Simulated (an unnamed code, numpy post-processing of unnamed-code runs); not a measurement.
# Pisarenko plot of p-type ThSO at 300 K: slope, density-of-states mass and extrapolation to heavy doping

A Pisarenko plot shows the Seebeck coefficient |S| against the logarithm of the carrier density n. Experimenters read a density-of-states mass from it, and then use the line to judge dopings not yet made. Here the plot is tested on computed values for p-type ThSO (space group P4/nmm). Four dopings are fitted and two heavier ones are withheld.

All values of |S| come from the Boltzmann equation with a constant relaxation time, on PBEsol bands without spin-orbit coupling. They are means over the diagonal of the tensor. Starting structures of one or more of the runs were taken from the Crystallography Open Database.

| quantity | symbol | value | unit | origin |
| --- | --- | --- | --- | --- |
| temperature | T | 300 | K | setting of the series |
| first withheld doping | n_1^* | 1.0×10²⁰ | cm⁻³ | setting of the series |
| second withheld doping | n_2^* | 3.0×10²⁰ | cm⁻³ | setting of the series |
| ∣S∣ at the lightest fitted doping, 1×10¹⁸ cm⁻³ | ∣S_0∣ | 546.5 | µV/K | computed [1] |

[1] Computed: unnamed-code runs, post-processed, DFT PBEsol, scalar-relativistic, plane waves, PAW.

Constants: k_B = 8.6173×10⁻⁵ eV/K; m_0 = 9.1094×10⁻³¹ kg; h = 6.6261×10⁻³⁴ J s; k_B = 1.3806×10⁻²³ J/K.

## A student's solution (contains an error)

"For a dilute parabolic band |S| is a straight line in X = ln(n/10¹⁸ cm⁻³). I fit it by least squares.

Fitted rows, X = ln(n/10¹⁸ cm⁻³); u = X less its mean, w = |S| less its mean; the sums of the last two columns are S_xx and S_xy (computed: unnamed-code runs, post-processed, DFT PBEsol, scalar-relativistic, plane waves, PAW):

| n (cm⁻³) | X | ∣S∣ (µV/K) | u | w | u² | u·w |
| --- | --- | --- | --- | --- | --- | --- |
| 1×10¹⁸ | 0.000 | 546.5 | −1.7007 | 143.27 | 2.8924 | −243.66 |
| 3×10¹⁸ | 1.099 | 452.5 | −0.6017 | 49.27 | 0.3620 | −29.65 |
| 1×10¹⁹ | 2.303 | 351.2 | 0.6023 | −52.03 | 0.3628 | −31.34 |
| 3×10¹⁹ | 3.401 | 262.7 | 1.7003 | −140.53 | 2.8910 | −238.94 |
| sum | 6.803 | 1612.9 |  |  | 6.5082 | −543.59 |
| mean | 1.7007 | 403.23 |  |  |  |  |

The slope is

b = S_xy/S_xx = (−543.59)/6.5082 = −83.52 µV/K

and the intercept is

a = 403.23 − (−83.52) × 1.7007 = 545.27 µV/K.

At the first withheld doping, n₁* = 1.0×10²⁰ cm⁻³, the line gives

|S₁| = 545.27 + (−83.52) × log₁₀(1.0×10²⁰/10¹⁸) = 378.2 µV/K."

## Tutor's comments: a decade is not a unit of ln n

The fit is right and the prediction is wrong. The slope belongs to the natural logarithm, but it was multiplied by a number of decades. One decade is 2.303 units of ln n, so |S| falls by nearly 200 µV/K per decade, not by 83.52.

The table already gives the warning. Between 10¹⁸ and 10¹⁹ cm⁻³ the computed |S| drops by nearly 200 µV/K, far more than the slope that was applied. Worse, 378.2 µV/K lies above the 262.7 µV/K of the heaviest fitted row, although the doping is heavier still.

## From the Boltzmann equation to the straight line

Measure the hole energy E and the Fermi level μ downwards from the valence-band edge, with t = E/k_BT and η = μ/k_BT. Then

|S| = (1/eT) ∫Σ(E)(E − μ)(−∂f/∂E)dE / ∫Σ(E)(−∂f/∂E)dE, Σ = τv²g.

The first approximation is a parabolic band, with g ∝ E^(1/2) and v² ∝ E. The second is a constant τ. Together they give Σ ∝ E^(3/2). With the plain Fermi integrals

Fⱼ(η) = ∫₀^∞ tʲ dt/(exp(t − η) + 1),

integration by parts yields

∫t^(3/2)(−∂f/∂t)dt = (3/2)F₁/₂(η)

∫t^(5/2)(−∂f/∂t)dt = (5/2)F₃/₂(η)

|S| = (k_B/e)[(5/3) F₃/₂(η)/F₁/₂(η) − η].

The doping fixes η. With g(E) = 4π(2m_d)^(3/2) E^(1/2)/h³,

n = ∫g f dE = N (2/√π) F₁/₂(η), N = 2(2πm_d k_BT/h²)^(3/2).

For a dilute gas, expand the Fermi function in z = exp(η) and integrate term by term:

Fⱼ(η) = Γ(j+1)[z − z²/2^(j+1) + …].

The first term alone gives η = ln(n/N) and, since Γ(5/2)/Γ(3/2) = 3/2,

|S| = (k_B/e)[5/2 − ln(n/N)].

The slope is −k_B/e for any mass; the mass sits in the intercept.

Now keep the second term, with x = n/N. From x = z − z²/√8 follows

η = ln x + x/√8.

The first part of the bracket becomes

(5/2)(1 − x/2^(5/2))/(1 − x/2^(3/2)) ≈ (5/2)(1 + x/2^(5/2)).

Collecting terms,

|S| = (k_B/e)[5/2 − ln x + c x], c = 5/2^(7/2) − 1/√8 = 0.0884.

## The slope and its curvature

The universal slope has the size

k_B/e = 8.6173×10⁻⁵ × 10⁶ = 86.17 µV/K.

The fitted slope is slightly shallower. The residuals show why.

Residuals of the line, |S| less (intercept + slope × X) (arithmetic):

| X | ∣S∣ | line | residual |
| --- | --- | --- | --- |
| 0.000 | 546.5 | 545.27 | 1.23 |
| 1.099 | 452.5 | 453.48 | −0.98 |
| 2.303 | 351.2 | 352.92 | −1.72 |
| 3.401 | 262.7 | 261.22 | 1.48 |

The root of their summed squares over 4 − 2 = 2 is s = 2.0 µV/K. Their signs run plus, minus, minus, plus, which is curvature rather than noise. With the N found in the next section, the term c x lifts the heaviest fitted row by about 5 µV/K, enough to flatten the fitted slope by a little over 1 µV/K. That is about half of the difference from k_B/e.

## The density-of-states mass

The lightest fitted row obeys the dilute law best, so it is used in place of the fitted intercept:

N = 10¹⁸ × exp(546.5/86.17 − 2.5) = 4.66×10¹⁹ cm⁻³ = 4.66×10²⁵ m⁻³.

Solving the definition of N for the mass, with

2πk_BT = 2π × 1.3806×10⁻²³ × 300 = 2.602×10⁻²⁰ J,

gives

m_d/m₀ = (4.66×10²⁵/2)^(2/3) × (6.6261×10⁻³⁴)² / (2.602×10⁻²⁰ × 9.1094×10⁻³¹) = 1.51.

This mass counts all valleys together. The same recipe can be applied to every row.

Mass that the same recipe gives from each fitted row (a rise at the heaviest rows holds the degeneracy that the recipe omits) (arithmetic):

| n (cm⁻³) | m_d (m₀) |
| --- | --- |
| 1×10¹⁸ | 1.51 |
| 3×10¹⁸ | 1.52 |
| 1×10¹⁹ | 1.55 |
| 3×10¹⁹ | 1.62 |

The apparent mass rises by about 7 % over the fitted range. The omitted degeneracy accounts for roughly 4 %; the rest points to a band that is not quite parabolic.

## The withheld dopings

The fitted line, now with the natural logarithm, gives

|S₁|, line = 545.27 + (−83.52) × ln(1.0×10²⁰/10¹⁸) = 160.6 µV/K

|S₂|, line = 545.27 + (−83.52) × ln(3.0×10²⁰/10¹⁸) = 68.9 µV/K.

For the corrected law, the first doping has x₁ = 1.0×10²⁰/4.66×10¹⁹ = 2.146 and ln x₁ = 0.7636:

|S₁|, corrected = 86.17 × (2.5 − 0.7636 + 0.0884 × 2.146) = 166.0 µV/K.

The second has x₂ = 3.0×10²⁰/4.66×10¹⁹ = 6.44 and ln x₂ = 1.863:

|S₂|, corrected = 86.17 × (2.5 − 1.863 + 0.0884 × 6.44) = 104 µV/K.

An expansion in x needs checking at x = 6.44. Trial values of η are put into (2/√π)F₁/₂(η), with the integral done by quadrature, until it equals 6.44. The root is η = 3.97.

Fermi integrals at that η (arithmetic):

| j | F_j(η) |
| --- | --- |
| 1/2 | 5.713 |
| 3/2 | 17.37 |

|S₂|, parabolic = 86.17 × ((5/3) × 17.37/5.713 − 3.97) = 94.6 µV/K.

The truncated expansion is therefore about 9 µV/K too high here. The first omitted term goes as x², so at the first withheld doping, with x three times smaller, the truncation error is only about 1 µV/K.

## What the full bands say

| quantity | model | reference value | unit | model less reference |
| --- | --- | --- | --- | --- |
| ∣S∣ at 1×10²⁰ cm⁻³, fitted line | 160.6 | 176.0 (a) | µV/K | −15 (−8.8 %) |
| the same, with the degeneracy term | 166.0 | 176.0 (a) | µV/K | −10 (−5.7 %) |
| ∣S∣ at 3×10²⁰ cm⁻³, fitted line | 68.9 | 112 (a) | µV/K | −43.1 (−38 %) |
| the same, with the degeneracy term | 104 | 112 (a) | µV/K | −8.0 (−7.1 %) |
| the same, parabolic band with the full integrals | 94.6 | 112 (a) | µV/K | −17.4 (−15.5 %) |
| size of the slope: k_B/e against the fitted one | 86.17 | 83.52 (b) | µV/K | +2.7 (+3.2 %) |
| density-of-states mass, against the value from the integrated density of states at 300 K | 1.51 | 1.32 (c) | m₀ | +0.190 (+14.4 %) |

(a) Full calculation of the withheld doping, by unnamed-code runs, post-processed, DFT PBEsol, scalar-relativistic, plane waves, PAW.

(b) The fit above.

(c) Full calculation, as in [1].

The references use the same kind of bands and the same constant relaxation time. The comparison therefore tests the parabolic model, not PBEsol or the scattering.

The straight line fails as degeneracy sets in, and it fails low. It reaches zero near 7×10²⁰ cm⁻³, whereas the computed series is still positive beyond that.

Further members of the series, neither fitted nor withheld (lighter or heavier dopings) (computed: unnamed-code runs, post-processed, DFT PBEsol, scalar-relativistic, plane waves, PAW):

| n (cm⁻³) | ∣S∣ (µV/K) |
| --- | --- |
| 1×10¹⁷ | 744.6 |
| 1×10²¹ | 60.4 |

At the light end the series behaves as derived: from 10¹⁷ to 10¹⁸ cm⁻³ the fall in |S| matches k_B/e per unit of ln n to a fraction of a per cent.

The degeneracy term repairs most of the line's error at the second withheld doping, but its closeness there is partly luck. The truncation error pushes the estimate up and hides about half of the parabolic band's shortfall of 17.4 µV/K.

That shortfall is not cured by a better mass. Counting states gives 1.32 m₀, and this smaller mass would lower the predicted |S| further. Since N goes as m_d^(3/2), the two masses differ by about 0.2 in ln N. The dilute holes thus carry a mean transport energy near 2.7 k_BT instead of 2.5 k_BT, so Σ must rise faster than E^(3/2). Further valence bands or valleys opening just below the edge would do this, and would also raise |S| at heavy doping. This is argued from the signs; these numbers do not identify the bands.

## The next calculation

The next step towards a real sample is a relaxation time computed from electron–phonon and impurity scattering. If τ ∝ E^r, then Σ ∝ E^(3/2+r), and the dilute integrals turn the constant 5/2 into 5/2 + r.

Acoustic phonons (r = −1/2) would lower |S| by about 40 µV/K. Ionised impurities (r = 3/2) would raise it by about 130 µV/K. Neither changes the dilute slope, so a measured Pisarenko line can have the right slope and still give the wrong mass. If acoustic phonons dominate, reading the line with 5/2 makes the mass about 30 % too small.

Measured cost of this study's runs, whether or not they are used above (unnamed code, PBEsol, ThSO, 6 atoms, k-mesh 8×8×4, cutoff 420 eV), all on 4 threads of Arm Neoverse V1, shared host:

| run | dense mesh | wall time |
| --- | --- | --- |
| relaxation of atoms | – | 15 s |
| SCF, dense-mesh levels and bands, from a saved state | 10×10×6 | 6.8 s |

Each time is that of one step. Some steps read the files of earlier runs, which need not all be listed here.
